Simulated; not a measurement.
# NaC: band edges against volume, part 2 of 3

How does the volume move the gap of NaC?

DFT PBE, scalar-relativistic, plane waves, PAW.

So far, gap on the ground-state mesh (eV): step 2 (tight relaxation) 3.50; step 5 (curvature at the band edges, V/V0 1.06) 3.54.

### 7. Band mesh and path, V/V0 1.03

File input.yaml:

```yaml
crystal:
  lattice:
    - [-2.1152715459, 2.7336050939, 3.2158402595]
    - [2.1152715459, -2.7336050939, 3.2158402595]
    - [2.1152715459, 2.7336050939, -3.2158402595]
  atoms:
    - { symbol: Na, position: [0.7548719697, 0.7548719697, 0.0] }
    - { symbol: Na, position: [0.2451280303, 0.2451280303, 0.0] }
    - { symbol: C, position: [0.6154994939, 0.0, 0.6154994939] }
    - { symbol: C, position: [0.3845005061, 0.0, 0.3845005061] }
kpoints:
  mp_grid: { grid: [8, 8, 8] }
  band_path:
    path:
      - [[0.0, 0.0, 0.0], [0.5, 0.5, -0.5], [0.35816415, 0.64183585, -0.35816415]]
      - [[-0.35816415, 0.35816415, 0.35816415], [0.0, 0.0, 0.0], [0.43064362, -0.43064362, 0.43064362]]
      - [[0.56935638, 0.43064362, -0.43064362], [0.5, 0.5, -0.5]]
      - [[0.0, 0.0, 0.0], [0.0, 0.5, 0.0], [0.25, 0.25, 0.25], [0.5, 0.0, 0.0], [0.0, 0.0, 0.0], [0.0, 0.0, 0.5], [0.25, 0.25, 0.25]]
    npoints: 8
hamiltonian:
  xc: pbe
scf:
  occupations: { method: gaussian, width: 0.01 }
  n_extra_bands: 10
output:
  eigenvalues: true
  boltztrap: { nscf_kmesh: [12, 12, 12] }
checkpoint:
  read: start.run
  write: ck
  compress: false
  write_wavefunctions: false
  write_every: 100000
```

Launch:

```bash
> dft run input.yaml --threads 4 --pin off --max-ram 8192MiB --backend cpu --events-out ev --progress --plain --runs-dir out
```

It took 6.9 s on 4 threads of Intel Xeon Platinum 8259CL at 2.50GHz (Skylake/Cascade Lake), shared host; peak memory 0.53 GiB.

Electronic bands along the path, in eV, zero at the Fermi level of the run; v1 is the highest filled band, c1 the lowest empty one:

```
     point     v4     v3     v2     v1    c1    c2    c3    c4
         Γ  -4.40  -3.27  -2.51  -2.43  2.65  3.81  4.06  7.21
   halfway  -4.66  -3.56  -2.55  -2.15  3.55  4.27  4.46  5.45
         X  -4.88  -3.54  -2.66  -2.18  4.00  4.94  4.95  5.08
   halfway  -4.84  -3.47  -2.83  -2.16  3.98  4.46  4.83  5.44
        F2  -4.72  -3.28  -3.19  -2.14  3.70  3.91  4.49  5.88
jump to Σ0  -4.72  -3.28  -3.19  -2.14  3.70  3.91  4.49  5.88
   halfway  -4.42  -3.57  -2.69  -2.29  3.08  3.23  3.94  6.56
         Γ  -4.40  -3.27  -2.51  -2.43  2.65  3.81  4.06  7.21
   halfway  -5.05  -2.91  -2.50  -2.10  2.99  3.55  4.04  5.63
        Y0  -4.94  -3.50  -2.65  -2.10  3.94  4.53  4.80  4.98
jump to U0  -4.94  -3.50  -2.65  -2.10  3.94  4.53  4.80  4.98
   halfway  -4.90  -3.53  -2.66  -2.16  3.99  4.81  4.90  5.05
         X  -4.88  -3.54  -2.66  -2.18  4.00  4.94  4.95  5.08
 jump to Γ  -4.40  -3.27  -2.51  -2.43  2.65  3.81  4.06  7.21
   halfway  -4.45  -3.52  -2.58  -2.34  2.83  3.83  4.10  6.86
         R  -4.50  -3.66  -2.64  -2.38  2.47  4.47  4.62  5.64
   halfway  -4.69  -3.54  -2.74  -2.06  2.24  3.62  5.74  5.98
         W  -4.85  -3.38  -2.89  -1.76  2.06  3.28  5.72  6.48
   halfway  -5.01  -3.02  -2.87  -1.86  2.71  3.02  5.25  6.68
         S  -5.15  -2.86  -2.52  -2.07  2.76  4.04  4.22  5.87
   halfway  -4.85  -2.93  -2.48  -2.36  2.79  3.98  4.06  6.18
         Γ  -4.40  -3.27  -2.51  -2.43  2.65  3.81  4.06  7.21
   halfway  -4.74  -3.11  -2.67  -2.19  2.76  2.90  4.55  7.38
         T  -4.92  -3.25  -2.82  -1.79  1.76  3.03  6.05  6.89
   halfway  -4.88  -3.31  -2.85  -1.78  1.91  3.15  5.89  6.71
         W  -4.85  -3.38  -2.89  -1.76  2.06  3.28  5.72  6.48
```

The path shows an indirect gap of 3.52 eV (valence top at W, conduction bottom at T). The least direct gap is 3.55 eV.

### 8. Curvature at the band edges, V/V0 1.03

input.yaml, the sections that differ from step 7:

```yaml
kpoints:
  mp_grid: { grid: [8, 8, 8] }
output:
  eigenvalues: true
  eigenstates:
    kpoints:
      - [0.0, 0.0, -0.5]
      - [-0.002693247, 0.002693247, -0.497306753]
      - [0.003480534, -0.003480534, -0.496519466]
      - [0.004094535, 0.004094535, -0.504094535]
      - [0.000556696, -0.000556696, -0.495634477]
      - [-0.004365523, 0.004365523, -0.500556696]
      - [0.00099086, 0.004799687, -0.50099086]
      - [-0.004799687, -0.00099086, -0.495200313]
      [... 204 more points cut here ...]
# crystal, hamiltonian, scf, checkpoint: as in step 7
```

The job ended after 5.9 s (4 threads; peak memory 0.48 GiB; 22 s of CPU time).

Principal masses from central differences at 0.008 and 0.03 1/Å; none where several bands meet, where no mass tensor could be fitted or where the gap at the point is too small for a parabola. Band extrema:

```
      band  point    k1    k2    k3  valleys in the zone  degeneracy  E - E_VBM (eV)  direct gap there (eV)  m1 (m_e)  m2 (m_e)  m3 (m_e)  DOS mass of one valley (m_e)  conductivity mass (m_e)  non-parabolicity (1/eV)
conduction      T     0     0  -0.5                    2           1           3.523                  3.555     0.734     0.753      1.34                         0.904                    0.873                        -
conduction      Γ     0     0     0                    1           1           4.413                  5.082     0.911      1.77      5.82                          2.11                     1.64                        -
conduction      S     0  -0.5  -0.5                    2           1           4.522                  4.834     0.736      1.63      8.39                          2.16                     1.44                        -
   valence      W  0.25  0.25  0.25                    2           1               0                  3.822     0.899      5.42      17.8                          4.42                     2.22                        -
```

At V/V0 = 1.03 the gap is 3.52 eV, from W to T, against 3.54 eV (W to T) at 1.06.

### 9. Another volume, V/V0 0.97

The cell differs from the one that the last finished run ended in (a 4.721 → 4.630 Å, b 4.721 → 4.630 Å, c 4.721 → 4.630 Å, α 126.8 → 127.0°, β 109.2 → 109.0°).

File input.yaml:

```yaml
crystal:
  lattice:
    - [-2.0660979458, 2.6880325504, 3.1531559486]
    - [2.0660979458, -2.6880325504, 3.1531559486]
    - [2.0660979458, 2.6880325504, -3.1531559486]
  atoms:
    - { symbol: Na, position: [0.7551456371, 0.7551456371, 0.0] }
    - { symbol: Na, position: [0.2448543629, 0.2448543629, 0.0] }
    - { symbol: C, position: [0.6161670948, 0.0, 0.6161670948] }
    - { symbol: C, position: [0.3838329052, 0.0, 0.3838329052] }
kpoints:
  mp_grid: { grid: [8, 8, 8] }
hamiltonian:
  xc: pbe
scf:
  occupations: { method: gaussian, width: 0.02 }
output:
  forces: true
  stress: true
  eigenvalues: true
relax:
  adjacent_minimum: "off"
  f_tol: 0.001
  max_steps: 60
  cell: { stress_tol: 0.02, fix: [volume] }
```

The job ended after 12 s (4 threads; peak memory 0.49 GiB).

The steps of the relaxation:

```
step  energy less that of the first step (eV)  largest force component (eV/Å)  pressure (GPa)  volume (Å³)
   1                                   0.0000                          0.8995            1.74        70.05
   2                                  -0.0052                          0.1303            1.06        70.05
   3                                  -0.0053                          0.0017            0.94        70.05
   4                                  -0.0053                          0.0032            0.93        70.05
   5                                  -0.0053                          0.0005            0.94        70.05
  6*                                  -0.0053                          0.0008            0.93        70.05
```

Relaxation steps marked * repeat the geometry before them on a plane-wave basis chosen anew for their cell, so energy and pressure can jump there.

The run keeps the 8 symmetry operations that it works with, so distortions that break them were not tested.

```
conventional cell, symmetrised  before  after  change
                         a (Å)   4.132  4.117  -0.4 %
                         b (Å)   5.376  5.394  +0.3 %
                         c (Å)   6.306  6.309  +0.0 %
              volume (Å³/atom)   17.51  17.51  -0.0 %
```

The relaxation ends with a largest force component of 8.4e-4 eV/Å.

### 10. Bands over the whole zone, V/V0 0.97

File input.yaml:

```yaml
crystal:
  lattice:
    - [-2.0584268038, 2.6969589562, 3.1544315976]
    - [2.0584268038, -2.6969589562, 3.1544315976]
    - [2.0584268038, 2.6969589562, -3.1544315976]
  atoms:
    - { symbol: Na, position: [0.7555194842, 0.7555194842, 0.0] }
    - { symbol: Na, position: [0.2444805158, 0.2444805158, 0.0] }
    - { symbol: C, position: [0.616850748, 0.0, 0.616850748] }
    - { symbol: C, position: [0.383149252, 0.0, 0.383149252] }
kpoints:
  mp_grid: { grid: [8, 8, 8] }
  band_path:
    path:
      - [[0.0, 0.0, 0.0], [0.5, 0.5, -0.5], [0.35645563, 0.64354437, -0.35645563]]
      - [[-0.35645563, 0.35645563, 0.35645563], [0.0, 0.0, 0.0], [0.4327454, -0.4327454, 0.4327454]]
      - [[0.5672546, 0.4327454, -0.4327454], [0.5, 0.5, -0.5]]
      - [[0.0, 0.0, 0.0], [0.0, 0.5, 0.0], [0.25, 0.25, 0.25], [0.5, 0.0, 0.0], [0.0, 0.0, 0.0], [0.0, 0.0, 0.5], [0.25, 0.25, 0.25]]
    npoints: 8
hamiltonian:
  xc: pbe
scf:
  occupations: { method: gaussian, width: 0.01 }
  n_extra_bands: 10
output:
  eigenvalues: true
  boltztrap: { nscf_kmesh: [12, 12, 12] }
checkpoint:
  read: start.run
  write: ck
  compress: false
  write_wavefunctions: false
  write_every: 100000
```

It took 5.7 s on 4 threads; peak memory 0.49 GiB; 21 s of CPU time.

### 11. Effective masses, V/V0 0.97

input.yaml, the sections that differ from step 10:

```yaml
kpoints:
  mp_grid: { grid: [8, 8, 8] }
output:
  eigenvalues: true
  eigenstates:
    kpoints:
      - [0.0, 0.0, -0.5]
      - [-0.00262087, 0.00262087, -0.49737913]
      - [0.003433875, -0.003433875, -0.496566125]
      - [0.004016347, 0.004016347, -0.504016347]
      - [0.000574881, -0.000574881, -0.495718649]
      - [-0.004281351, 0.004281351, -0.500574881]
      - [0.000986751, 0.004693221, -0.500986751]
      - [-0.004693221, -0.000986751, -0.495306779]
      [... 151 more points cut here ...]
# crystal, hamiltonian, scf, checkpoint: as in step 10
```

Run time: 4 s. Hardware: 4 threads; peak memory 0.47 GiB; 15 s of CPU time.

Principal masses from central differences at 0.008 and 0.03 1/Å; none where several bands meet, where no mass tensor could be fitted or where the gap at the point is too small for a parabola. Band extrema:

```
      band  point    k1    k2    k3  valleys in the zone  degeneracy  E - E_VBM (eV)  direct gap there (eV)  m1 (m_e)  m2 (m_e)  m3 (m_e)  DOS mass of one valley (m_e)  conductivity mass (m_e)  non-parabolicity (1/eV)
conduction      T     0     0  -0.5                    2           1           3.477                  3.512     0.725     0.739      1.33                         0.894                    0.862                        -
conduction      Γ     0     0     0                    1           1           4.383                  5.053      0.87      1.78      3.77                           1.8                     1.52                        -
   valence      W  0.25  0.25  0.25                    2           1               0                  3.791     0.876      4.94      12.5                          3.78                     2.11                        -
```

At V/V0 = 0.97 the gap is 3.48 eV, from W to T, against 3.52 eV (W to T) at 1.03.

### 12. Another volume, V/V0 0.94

The cell differs from the one that the last finished run ended in (a 4.633 → 4.582 Å, b 4.633 → 4.582 Å, c 4.633 → 4.582 Å, α 127.2 → 127.0°, β 108.8 → 109.0°).

File input.yaml:

```yaml
crystal:
  lattice:
    - [-2.044574527, 2.660030175, 3.1203081854]
    - [2.044574527, -2.660030175, 3.1203081854]
    - [2.044574527, 2.660030175, -3.1203081854]
  atoms:
    - { symbol: Na, position: [0.7551456371, 0.7551456371, 0.0] }
    - { symbol: Na, position: [0.2448543629, 0.2448543629, 0.0] }
    - { symbol: C, position: [0.6161670948, 0.0, 0.6161670948] }
    - { symbol: C, position: [0.3838329052, 0.0, 0.3838329052] }
kpoints:
  mp_grid: { grid: [8, 8, 8] }
hamiltonian:
  xc: pbe
scf:
  occupations: { method: gaussian, width: 0.02 }
output:
  forces: true
  stress: true
  eigenvalues: true
relax:
  adjacent_minimum: "off"
  f_tol: 0.001
  max_steps: 60
  cell: { stress_tol: 0.02, fix: [volume] }
```

Wall time 12 s (4 threads); peak memory 0.49 GiB; 44 s of CPU time.

The steps of the relaxation:

```
step  energy less that of the first step (eV)  largest force component (eV/Å)  pressure (GPa)  volume (Å³)
   1                                   0.0000                          1.8893            3.76        67.88
   2                                  -0.0218                          0.2469            2.27        67.88
   3                                  -0.0223                          0.0080            2.04        67.88
   4                                  -0.0223                          0.0032            2.03        67.88
   5                                  -0.0223                          0.0004            2.03        67.88
  6*                                  -0.0224                          0.0010            2.03        67.88
```

Relaxation steps marked * repeat the geometry before them on a plane-wave basis chosen anew for their cell, so energy and pressure can jump there.

Forces are held to the 8 operations that the run works with; a distortion that breaks them can't arise in this run.

```
conventional cell, symmetrised  before  after  change
                         a (Å)   4.089  4.058  -0.8 %
                         b (Å)   5.320  5.356  +0.7 %
                         c (Å)   6.241  6.247  +0.1 %
              volume (Å³/atom)   16.97  16.97  -0.0 %
```

The relaxation ends with a largest force component of 9.8e-4 eV/Å.

### 13. Band mesh and path, V/V0 0.94

File input.yaml:

```yaml
crystal:
  lattice:
    - [-2.0287510816, 2.6781739823, 3.1233413311]
    - [2.0287510816, -2.6781739823, 3.1233413311]
    - [2.0287510816, 2.6781739823, -3.1233413311]
  atoms:
    - { symbol: Na, position: [0.7559935918, 0.7559935918, 0.0] }
    - { symbol: Na, position: [0.2440064082, 0.2440064082, 0.0] }
    - { symbol: C, position: [0.6175458091, 0.0, 0.6175458091] }
    - { symbol: C, position: [0.3824541909, 0.0, 0.3824541909] }
kpoints:
  mp_grid: { grid: [8, 8, 8] }
  band_path:
    path:
      - [[0.0, 0.0, 0.0], [0.5, 0.5, -0.5], [0.35547721, 0.64452279, -0.35547721]]
      - [[-0.35547721, 0.35547721, 0.35547721], [0.0, 0.0, 0.0], [0.43381404, -0.43381404, 0.43381404]]
      - [[0.56618596, 0.43381404, -0.43381404], [0.5, 0.5, -0.5]]
      - [[0.0, 0.0, 0.0], [0.0, 0.5, 0.0], [0.25, 0.25, 0.25], [0.5, 0.0, 0.0], [0.0, 0.0, 0.0], [0.0, 0.0, 0.5], [0.25, 0.25, 0.25]]
    npoints: 8
hamiltonian:
  xc: pbe
scf:
  occupations: { method: gaussian, width: 0.01 }
  n_extra_bands: 10
output:
  eigenvalues: true
  boltztrap: { nscf_kmesh: [12, 12, 12] }
checkpoint:
  read: start.run
  write: ck
  compress: false
  write_wavefunctions: false
  write_every: 100000
```

Run time: 7.4 s. Hardware: 4 threads; peak memory 0.51 GiB; 27 s of CPU time.

The electronic bands at the labelled points (eV, zero at the Fermi level of the run; v1 is the highest filled band, c1 the lowest empty one):

```
     point     v4     v3     v2     v1    c1    c2    c3    c4
         Γ  -4.40  -3.35  -2.53  -2.39  2.64  4.16  4.30  7.69
   halfway  -4.70  -3.69  -2.51  -2.13  3.63  4.58  4.79  5.79
         X  -4.96  -3.68  -2.63  -2.20  4.22  5.09  5.09  5.61
   halfway  -4.90  -3.59  -2.84  -2.17  4.18  4.58  4.95  6.04
        F2  -4.75  -3.36  -3.27  -2.13  3.73  4.10  4.58  6.47
jump to Σ0  -4.75  -3.36  -3.27  -2.13  3.73  4.10  4.58  6.47
   halfway  -4.40  -3.69  -2.71  -2.27  3.06  3.25  4.29  7.17
         Γ  -4.40  -3.35  -2.53  -2.39  2.64  4.16  4.30  7.69
   halfway  -5.14  -2.98  -2.46  -2.09  3.08  3.95  4.17  6.10
        Y0  -5.01  -3.63  -2.62  -2.11  4.17  4.74  4.97  5.53
jump to U0  -5.01  -3.63  -2.62  -2.11  4.17  4.74  4.97  5.53
   halfway  -4.97  -3.66  -2.63  -2.17  4.21  4.98  5.06  5.58
         X  -4.96  -3.68  -2.63  -2.20  4.22  5.09  5.09  5.61
 jump to Γ  -4.40  -3.35  -2.53  -2.39  2.64  4.16  4.30  7.69
   halfway  -4.45  -3.63  -2.59  -2.33  2.83  3.87  4.55  7.42
         R  -4.49  -3.79  -2.66  -2.38  2.42  4.71  4.80  6.13
   halfway  -4.71  -3.66  -2.77  -2.04  2.21  3.77  6.28  6.30
         W  -4.88  -3.48  -2.94  -1.73  2.05  3.40  6.37  6.92
   halfway  -5.09  -3.07  -2.90  -1.83  2.77  3.15  5.72  7.29
         S  -5.26  -2.89  -2.48  -2.08  2.92  4.18  4.63  6.36
   halfway  -4.92  -2.98  -2.44  -2.37  2.86  4.18  4.44  6.65
         Γ  -4.40  -3.35  -2.53  -2.39  2.64  4.16  4.30  7.69
   halfway  -4.79  -3.16  -2.70  -2.17  2.82  2.94  4.98  7.95
         T  -4.97  -3.33  -2.85  -1.76  1.73  3.12  6.79  7.21
   halfway  -4.92  -3.40  -2.90  -1.74  1.88  3.25  6.58  7.09
         W  -4.88  -3.48  -2.94  -1.73  2.05  3.40  6.37  6.92
```

The path shows an indirect gap of 3.45 eV (valence top at W, conduction bottom at T). The least direct gap is 3.49 eV.

### 14. Effective masses, V/V0 0.94

input.yaml, the sections that differ from step 13:

```yaml
kpoints:
  mp_grid: { grid: [8, 8, 8] }
output:
  eigenvalues: true
  eigenstates:
    kpoints:
      - [0.0, 0.0, -0.5]
      - [-0.002583086, 0.002583086, -0.497416914]
      - [0.003409957, -0.003409957, -0.496590043]
      - [0.003976762, 0.003976762, -0.503976762]
      - [0.000584686, -0.000584686, -0.495762279]
      - [-0.004237721, 0.004237721, -0.500584686]
      - [0.000985477, 0.004638513, -0.500985477]
      - [-0.004638513, -0.000985477, -0.495361487]
      [... 151 more points cut here ...]
# crystal, hamiltonian, scf, checkpoint: as in step 13
```

Wall time 4 s (4 threads); peak memory 0.46 GiB; 14 s of CPU time.

Principal masses from central differences at 0.008 and 0.03 1/Å; none where several bands meet, where no mass tensor could be fitted or where the gap at the point is too small for a parabola. Band extrema:

```
      band  point    k1    k2    k3  valleys in the zone  degeneracy  E - E_VBM (eV)  direct gap there (eV)  m1 (m_e)  m2 (m_e)  m3 (m_e)  DOS mass of one valley (m_e)  conductivity mass (m_e)  non-parabolicity (1/eV)
conduction      T     0     0  -0.5                    2           1            3.45                  3.486     0.707     0.735      1.31                         0.879                    0.847                        -
conduction      Γ     0     0     0                    1           1           4.365                  5.032     0.855      1.81       3.3                          1.72                     1.48                        -
   valence      W  0.25  0.25  0.25                    2           1               0                  3.771     0.881      5.04      12.4                           3.8                     2.12                        -
```

At V/V0 = 0.94 the gap is 3.45 eV, from W to T, against 3.48 eV (W to T) at 0.97.

### 15. Another volume, V/V0 0.9

The cell differs from the one that the last finished run ended in (a 4.587 → 4.516 Å, b 4.587 → 4.516 Å, c 4.587 → 4.516 Å, α 127.5 → 127.0°, β 108.6 → 109.0°).

File input.yaml:

```yaml
crystal:
  lattice:
    - [-2.0151520977, 2.6217510373, 3.0754054217]
    - [2.0151520977, -2.6217510373, 3.0754054217]
    - [2.0151520977, 2.6217510373, -3.0754054217]
  atoms:
    - { symbol: Na, position: [0.7551456371, 0.7551456371, 0.0] }
    - { symbol: Na, position: [0.2448543629, 0.2448543629, 0.0] }
    - { symbol: C, position: [0.6161670948, 0.0, 0.6161670948] }
    - { symbol: C, position: [0.3838329052, 0.0, 0.3838329052] }
kpoints:
  mp_grid: { grid: [8, 8, 8] }
hamiltonian:
  xc: pbe
scf:
  occupations: { method: gaussian, width: 0.02 }
output:
  forces: true
  stress: true
  eigenvalues: true
relax:
  adjacent_minimum: "off"
  f_tol: 0.001
  max_steps: 60
  cell: { stress_tol: 0.02, fix: [volume] }
```

Run time: 16 s. Hardware: 4 threads; peak memory 0.48 GiB.

The relaxation ends with a largest force component of 1.2e-4 eV/Å.

[end of part 2 of 3]

[Launcher and loader lines and one remark on files are left out of these logs.]

[Logs are printed without paths, hosts, clocks, repeated set-up lines and the standing remarks that a program may print on its own settings, such as how far it seeks lower states.]

[Hosts, paths, dates, database ids (printed as entryN), source tags and the programs' standing remarks are cut or masked in the printed files.]
